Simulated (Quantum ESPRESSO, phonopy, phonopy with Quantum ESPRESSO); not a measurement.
# BP (F-43m): phonons against volume, part 8 of 9

Wanted: mode Grüneisen parameters of BP and a free-energy fit over volumes.

Measurements to reproduce:
- volume expansion coefficient 9.6 1e-6/K near room temperature (given in “Thermal expansion coefficients of high thermal conducting BAs and BP materials (three times its linear coefficient)”, 2019, arxiv:1906.04101)

Quantum ESPRESSO 7.5; DFT PBE, scalar-relativistic, plane waves, GBRV ultrasoft pseudopotentials.

So far. Step 21 (Ground state at this cell, V/V0 0.97): The run ends at a pressure of 5.22 GPa. Step 22 (Zone-centre response): The Born charges sum to zero within 0.0022 e; the rest is removed before use. Acoustic frequencies in this log differ from zero by the error of the sum rule, which ph.x does not impose.

## 23. A displaced supercell

One atom (for the harmonic constants) or a pair of atoms (for the cubic ones) is moved by a few hundredths of an ångström; the forces on all atoms give a column of force constants. The threshold is tight because the forces are small.

System of this step: BP. The cell holds 54 atoms: 27 B and 27 P. Cell: a = 9.547 Å, b = 9.547 Å, c = 9.547 Å, α = 60.0°, β = 60.0°, γ = 60.0°. It derives from BP, repeated 3×3×3.

Input file disp-00001.in:

```
 &control
    calculation='scf',
    prefix='x',
    outdir='./tmp',
    pseudo_dir='./pseudo',
    tprnfor=.true.,
    disk_io='none',
 /
 &system
    ibrav=0,
    nat=54,
    ntyp=2,
    ecutwfc=40.0,
    ecutrho=240.0,
    occupations='fixed',
    nbnd=110,
 /
 &electrons
    conv_thr=1.0d-11,
    mixing_beta=0.7,
    electron_maxstep=100,
 /
ATOMIC_SPECIES
 B      10.8100  B.upf
 P      30.9738  P.upf
CELL_PARAMETERS angstrom
     0.000000000    6.750860408    6.750860408
     6.750860408    0.000000000    6.750860408
     6.750860408    6.750860408    0.000000000
ATOMIC_POSITIONS crystal
 B      0.002094864   0.000000000   0.000000000
 B      0.333333333   0.000000000   0.000000000
 B      0.666666667   0.000000000   0.000000000
 B      0.000000000   0.333333333   0.000000000
 B      0.333333333   0.333333333   0.000000000
 B      0.666666667   0.333333333   0.000000000
 B      0.000000000   0.666666667   0.000000000
 B      0.333333333   0.666666667   0.000000000
 B      0.666666667   0.666666667   0.000000000
 B      0.000000000   0.000000000   0.333333333
 B      0.333333333   0.000000000   0.333333333
 B      0.666666667   0.000000000   0.333333333
 B      0.000000000   0.333333333   0.333333333
 B      0.333333333   0.333333333   0.333333333
 B      0.666666667   0.333333333   0.333333333
 B      0.000000000   0.666666667   0.333333333
 B      0.333333333   0.666666667   0.333333333
 B      0.666666667   0.666666667   0.333333333
 B      0.000000000   0.000000000   0.666666667
 B      0.333333333   0.000000000   0.666666667
 B      0.666666667   0.000000000   0.666666667
 B      0.000000000   0.333333333   0.666666667
 B      0.333333333   0.333333333   0.666666667
 B      0.666666667   0.333333333   0.666666667
 B      0.000000000   0.666666667   0.666666667
 B      0.333333333   0.666666667   0.666666667
 B      0.666666667   0.666666667   0.666666667
 P      0.083333333   0.083333333   0.083333333
 P      0.416666667   0.083333333   0.083333333
 P      0.750000000   0.083333333   0.083333333
 P      0.083333333   0.416666667   0.083333333
 P      0.416666667   0.416666667   0.083333333
 P      0.750000000   0.416666667   0.083333333
 P      0.083333333   0.750000000   0.083333333
 P      0.416666667   0.750000000   0.083333333
 P      0.750000000   0.750000000   0.083333333
 P      0.083333333   0.083333333   0.416666667
 P      0.416666667   0.083333333   0.416666667
 P      0.750000000   0.083333333   0.416666667
 P      0.083333333   0.416666667   0.416666667
 P      0.416666667   0.416666667   0.416666667
 P      0.750000000   0.416666667   0.416666667
 P      0.083333333   0.750000000   0.416666667
 P      0.416666667   0.750000000   0.416666667
 P      0.750000000   0.750000000   0.416666667
 P      0.083333333   0.083333333   0.750000000
 P      0.416666667   0.083333333   0.750000000
 P      0.750000000   0.083333333   0.750000000
 P      0.083333333   0.416666667   0.750000000
 P      0.416666667   0.416666667   0.750000000
 P      0.750000000   0.416666667   0.750000000
 P      0.083333333   0.750000000   0.750000000
 P      0.416666667   0.750000000   0.750000000
 P      0.750000000   0.750000000   0.750000000
K_POINTS automatic
 3 3 3 0 0 0
```

Started as:

```sh
> OMP_NUM_THREADS=1 mpirun -n 4 pw.x -nk 4 -in disp-00001.in > disp-00001.out
```

The program printed:

```text
[banner, memory and clock lines left out]
Program PWSCF v.7.5

     Message from routine setup:
     using ibrav=0 with symmetry is DISCOURAGED, use correct ibrav instead

     G-vector sticks info

     bravais-lattice index     =            0
     lattice parameter (alat)  =      18.0415  a.u.
     unit-cell volume          =    4152.4459 (a.u.)^3
     number of atoms/cell      =           54
     number of atomic types    =            2
     number of electrons       =       216.00
[...]
atom    1 type  1   force =    -0.00043584   -0.01127869   -0.01127869
     atom    2 type  1   force =     0.00029734    0.00041056    0.00041056
     atom    3 type  1   force =    -0.00029464    0.00039361    0.00039361
[...]
atom   53 type  2   force =     0.00008959   -0.00002102   -0.00002102
     atom   54 type  2   force =     0.00000010   -0.00002226   -0.00002226

     Total force =     0.018699     Total SCF correction =     0.000002
     Message from routine punch:
     Nothing written, as per user request (disk_io='none')
[key lines of the parts left out:]
!    total energy              =    -593.26009097 Ry
convergence has been achieved in  17 iterations
```

Run time: 11 min. Hardware: 4 MPI ranks of Arm Neoverse V1, shared host; 46 min of CPU time.

## 24. Phonons, V/V0 0.97

This step: DFT PBE, scalar-relativistic, plane waves, GBRV ultrasoft pseudopotentials (phonopy with Quantum ESPRESSO 4.10.0 / 7.5).

It took 13 min on 8 threads; 1.6 h of CPU time.

Phonopy, LO-TO term from ph.x's tensors. The phonon branches at the labelled points (cm⁻¹):

| point | branch 1 | branch 2 | branch 3 | branch 4 | branch 5 | branch 6 |
| --- | --- | --- | --- | --- | --- | --- |
| Γ | 0 | 0 | 0 | 825 | 825 | 831 |
| halfway | 240 | 240 | 374 | 777 | 777 | 828 |
| X | 311 | 311 | 536 | 720 | 720 | 804 |
| halfway | 310 | 342 | 522 | 713 | 724 | 805 |
| U | 304 | 403 | 484 | 698 | 734 | 808 |
| jump to K | 304 | 403 | 484 | 698 | 734 | 808 |
| halfway | 213 | 274 | 380 | 780 | 791 | 811 |
| Γ | 0 | 0 | 0 | 825 | 825 | 831 |
| halfway | 177 | 177 | 358 | 802 | 802 | 813 |
| L | 225 | 225 | 517 | 778 | 781 | 781 |
| halfway | 283 | 350 | 488 | 719 | 757 | 806 |
| W | 355 | 402 | 460 | 702 | 725 | 805 |
| halfway | 333 | 346 | 508 | 711 | 723 | 805 |
| X | 311 | 311 | 536 | 720 | 720 | 804 |

The phonon branches as a text plot (rows in cm⁻¹):

```
    815 |**************************************      ************
    780 |    ***              ***            *********
    745 |       ***      *******                    ******
    711 |          ***********                        ***********
    676 |
    641 |
    607 |
    572 |
    537 |          *****                                      ***
    503 |         *     **                      *******      *
    468 |                 **                   *       ******
    433 |       **         *****             **
    399 |                ** **                         *****
    364 |     **        *       *           *         *   ***
    329 |             **      ** **                     **   ****
    295 |    *    **********               *         ***
    260 |       **          *****                   **
    225 |     **                *****          ******
    191 |  ***                           ** ***
    156 |                        ****      *
    121 |  **                      ***
     87 | *                          *  ***
     52 |                            *  *
     17 |*                            **
         Γ           X  U|K            Γ         L        W     X
```

No mode is imaginary beyond numerical noise along the path. The highest zone-centre mode (no LO–TO term) moved by +3.1 % for a volume change of -3.0 %.

The time given is that of the 2 pw.x runs on displaced cells behind this step.

## 25. Self-consistent run, V/V0 1.05

A tight ground state at this cell gives the energy of this member; its pressure is the stress at this cutoff, which can carry an offset from the finite basis.

This step: DFT PBE, scalar-relativistic, plane waves, GBRV ultrasoft pseudopotentials (Quantum ESPRESSO 7.5).

System of this step: BP. The structure is cubic, space group F-43m (No. 216). The conventional cell has a = 4.621 Å, b = 4.621 Å, c = 4.621 Å, α = 90.00°, β = 90.00°, γ = 90.00°. Nearest to B lie 4 P at 2.00 Å. Nearest to P lie 4 B at 2.00 Å. Farther neighbours are not listed.

Input file scf.in:

```
 &control
    calculation='scf',
    prefix='x',
    outdir='./tmp',
    pseudo_dir='./pseudo',
    tprnfor=.true.,
    tstress=.true.,
 /
 &system
    ibrav=0,
    nat=2,
    ntyp=2,
    ecutwfc=40.0,
    ecutrho=240.0,
    occupations='fixed',
    nbnd=6,
 /
 &electrons
    conv_thr=1.0d-12,
    mixing_beta=0.7,
    electron_maxstep=100,
 /
ATOMIC_SPECIES
 B      10.8100  B.upf
 P      30.9738  P.upf
CELL_PARAMETERS angstrom
     0.000000000    2.310523525    2.310523525
     2.310523525    0.000000000    2.310523525
     2.310523525    2.310523525    0.000000000
ATOMIC_POSITIONS crystal
 B      0.000000000   0.000000000   0.000000000
 P      0.250000000   0.250000000   0.250000000
K_POINTS automatic
 12 12 12 0 0 0
```

Started as:

```sh
> OMP_NUM_THREADS=1 mpirun -n 8 pw.x -nk 8 -in scf.in > scf.out
```

The program printed:

```text
[banner, memory and clock lines left out]
Program PWSCF v.7.5

     Message from routine setup:
     using ibrav=0 with symmetry is DISCOURAGED, use correct ibrav instead

     G-vector sticks info

     bravais-lattice index     =            0
     lattice parameter (alat)  =       6.1748  a.u.
     unit-cell volume          =     166.4784 (a.u.)^3
     number of atoms/cell      =            2
     number of atomic types    =            2
     number of electrons       =         8.00
[...]
atom    2 type  2   force =     0.00000000    0.00000000    0.00000000

     Total force =     0.000000     Total SCF correction =     0.000000

     Computing stress (Cartesian axis) and pressure

          total   stress  (Ry/bohr**3)                   (kbar)     P=      -71.88
[...]
-0.00000000  -0.00048863  -0.00000000           -0.00      -71.88       -0.00
  -0.00000000  -0.00000000  -0.00048863           -0.00       -0.00      -71.88

     XML data file, charge density, pseudopotentials, collected wavefunctions
[key lines of the parts left out:]
!    total energy              =     -21.97149530 Ry
convergence has been achieved in  10 iterations
```

Wall time 1.9 s (8 MPI ranks).

The run ends at a pressure of -7.19 GPa.

## 26. Born charges and dielectric tensor

In a polar crystal the Born charges and ε∞ give the long-range dipole term that a finite supercell misses. They are those of this k-mesh and were not tested on a denser one; where the gap is small they converge slowly, and the LO modes with them.

Input file ph.in:

```
phonons
 &inputph
    prefix='x',
    outdir='./tmp',
    fildyn='x.dyn',
    tr2_ph=1.0d-18,
    epsil=.true.,
 /
0.000000000 0.000000000 0.000000000
```

scf.in is that of step 25.

Started as:

```sh
> OMP_NUM_THREADS=1 mpirun -n 8 ph.x -nk 8 -in ph.in > ph.out
```

The program printed:

```text
[banner, memory and clock lines left out]
Program PHONON v.7.5

     ./tmp/x.save/

     IMPORTANT: XC functional enforced from input :
     Exchange-correlation= PBE
                           (   1   4   3   4   0   0   0)
     Any further DFT definition will be discarded
     Please, verify this is what you really want

     G-vector sticks info

     Reading collected, re-writing distributed wavefunctions in ./tmp/

     Number and degeneracy of irreps per q-point
       N         xq(1)         xq(2)         xq(3)   N irreps
[...]
freq (    1) =      -0.418628 [THz] =     -13.963938 [cm-1]
     freq (    2) =      -0.418628 [THz] =     -13.963938 [cm-1]
     freq (    3) =      -0.418628 [THz] =     -13.963938 [cm-1]
     freq (    4) =      22.818039 [THz] =     761.127849 [cm-1]
     freq (    5) =      22.818039 [THz] =     761.127849 [cm-1]
     freq (    6) =      22.818039 [THz] =     761.127849 [cm-1]
 **************************************************************************

     Mode symmetry, T_d (-43m)  point group:

     freq (   1-   3) =        -14.0  [cm-1]   --> T_2  G_15 P_4   I+R
     freq (   4-   6) =        761.1  [cm-1]   --> T_2  G_15 P_4   I+R
```

It took 17 s on 8 MPI ranks; 2.3 min of CPU time.

The Born charges sum to zero within 0.0027 e; the rest is removed before use. Acoustic frequencies in this log differ from zero by the error of the sum rule, which ph.x does not impose.

## 27. Forces on a displaced cell

One atom (for the harmonic constants) or a pair of atoms (for the cubic ones) is moved by a few hundredths of an ångström; the forces on all atoms give a column of force constants. The threshold is tight because the forces are small.

System of this step: BP. The cell holds 54 atoms: 27 B and 27 P. Its edges and angles: a = 9.803 Å, b = 9.803 Å, c = 9.803 Å, α = 60.0°, β = 60.0°, γ = 60.0°. It derives from BP, repeated 3×3×3.

disp-00001.in, as its differences from that of step 23:

```diff
@@ -26,7 +26,7 @@
 CELL_PARAMETERS angstrom
-     0.000000000    6.750860408    6.750860408
-     6.750860408    0.000000000    6.750860408
-     6.750860408    6.750860408    0.000000000
+     0.000000000    6.931570576    6.931570576
+     6.931570576    0.000000000    6.931570576
+     6.931570576    6.931570576    0.000000000
 ATOMIC_POSITIONS crystal
- B      0.002094864   0.000000000   0.000000000
+ B      0.002040250   0.000000000   0.000000000
  B      0.333333333   0.000000000   0.000000000
```

Started as:

```sh
> OMP_NUM_THREADS=1 mpirun -n 4 pw.x -nk 4 -in disp-00001.in > disp-00001.out
```

The program printed:

```text
[banner, memory and clock lines left out]
Program PWSCF v.7.5

     Message from routine setup:
     using ibrav=0 with symmetry is DISCOURAGED, use correct ibrav instead

     G-vector sticks info

     bravais-lattice index     =            0
     lattice parameter (alat)  =      18.5245  a.u.
     unit-cell volume          =    4494.9156 (a.u.)^3
     number of atoms/cell      =           54
     number of atomic types    =            2
     number of electrons       =       216.00
[...]
atom    1 type  1   force =    -0.00033609   -0.00933606   -0.00933606
     atom    2 type  1   force =     0.00024608    0.00032918    0.00032918
     atom    3 type  1   force =    -0.00024284    0.00031448    0.00031448
[...]
atom   53 type  2   force =     0.00007463   -0.00001534   -0.00001534
     atom   54 type  2   force =    -0.00000009   -0.00002198   -0.00002198

     Total force =     0.015334     Total SCF correction =     0.000003
     Message from routine punch:
     Nothing written, as per user request (disk_io='none')
[key lines of the parts left out:]
!    total energy              =    -593.22870207 Ry
convergence has been achieved in  18 iterations
```

Run time: 14 min. Hardware: 4 MPI ranks.

## 28. Lattice dynamics at this volume, V/V0 1.05

This step: DFT PBE, scalar-relativistic, plane waves, GBRV ultrasoft pseudopotentials (phonopy with Quantum ESPRESSO 4.10.0 / 7.5).

Elapsed: 14 min, on 8 threads; 1.9 h of CPU time.

No mode is imaginary beyond numerical noise along the path. The highest zone-centre mode (no LO–TO term) moved by -4.8 % for a volume change of +5.0 %.

The time given is that of the 2 pw.x runs on displaced cells behind this step.

## 29. How the modes move with volume

This step: DFT PBE, scalar-relativistic, plane waves, GBRV ultrasoft pseudopotentials (phonopy 4.10.0).

Numbers from this step:

```yaml
share_of_modes_with_a_negative_grueneisen_parameter: 0
```

Mean Grüneisen, by row:

| T (K) | heat-capacity-weighted mean | root mean square |
| --- | --- | --- |
| 50 | 0.419 | 0.479 |
| 100 | 0.427 | 0.518 |
| 200 | 0.635 | 0.764 |
| 300 | 0.764 | 0.888 |
| 500 | 0.854 | 0.966 |
| 800 | 0.888 | 0.994 |

The mean mode Grueneisen parameter by wavenumber:

| wavenumber (cm⁻¹) | mean mode Grueneisen parameter |
| --- | --- |
| 13 | - |
| 40 | 0.453 |
| 67 | 0.466 |
| 94 | 0.609 |
| 121 | 0.458 |
| 148 | 0.466 |
| 175 | 0.474 |
| 202 | 0.409 |
| 228 | 0.298 |
| 255 | 0.287 |
| 282 | 0.318 |
| 309 | 0.314 |
| 336 | 0.456 |
| 363 | 0.613 |
| 390 | 0.627 |
| 417 | 0.837 |
| 444 | 0.938 |
| 470 | 0.941 |
| 497 | 0.979 |
| 524 | 0.917 |
| 551 | - |
| 578 | - |
| 605 | - |
| 632 | - |
| 659 | 1.4 |
| 686 | 1.41 |
| 712 | 1.37 |
| 739 | 1.26 |
| 766 | 1.24 |
| 793 | 1.12 |

(Part 8 of 9 ends here.)

[Logs are printed without paths, hosts, clocks, repeated set-up lines and the standing remarks that a program may print on its own settings, such as how far it seeks lower states.]

[Hosts, paths, dates, database ids (printed as entryN), source tags and the programs' standing remarks are cut or masked in the printed files.]

[A step with changed settings may run another functional than the one named; its input shows which.]

[Of the runs on displaced cells, only some may be shown.]
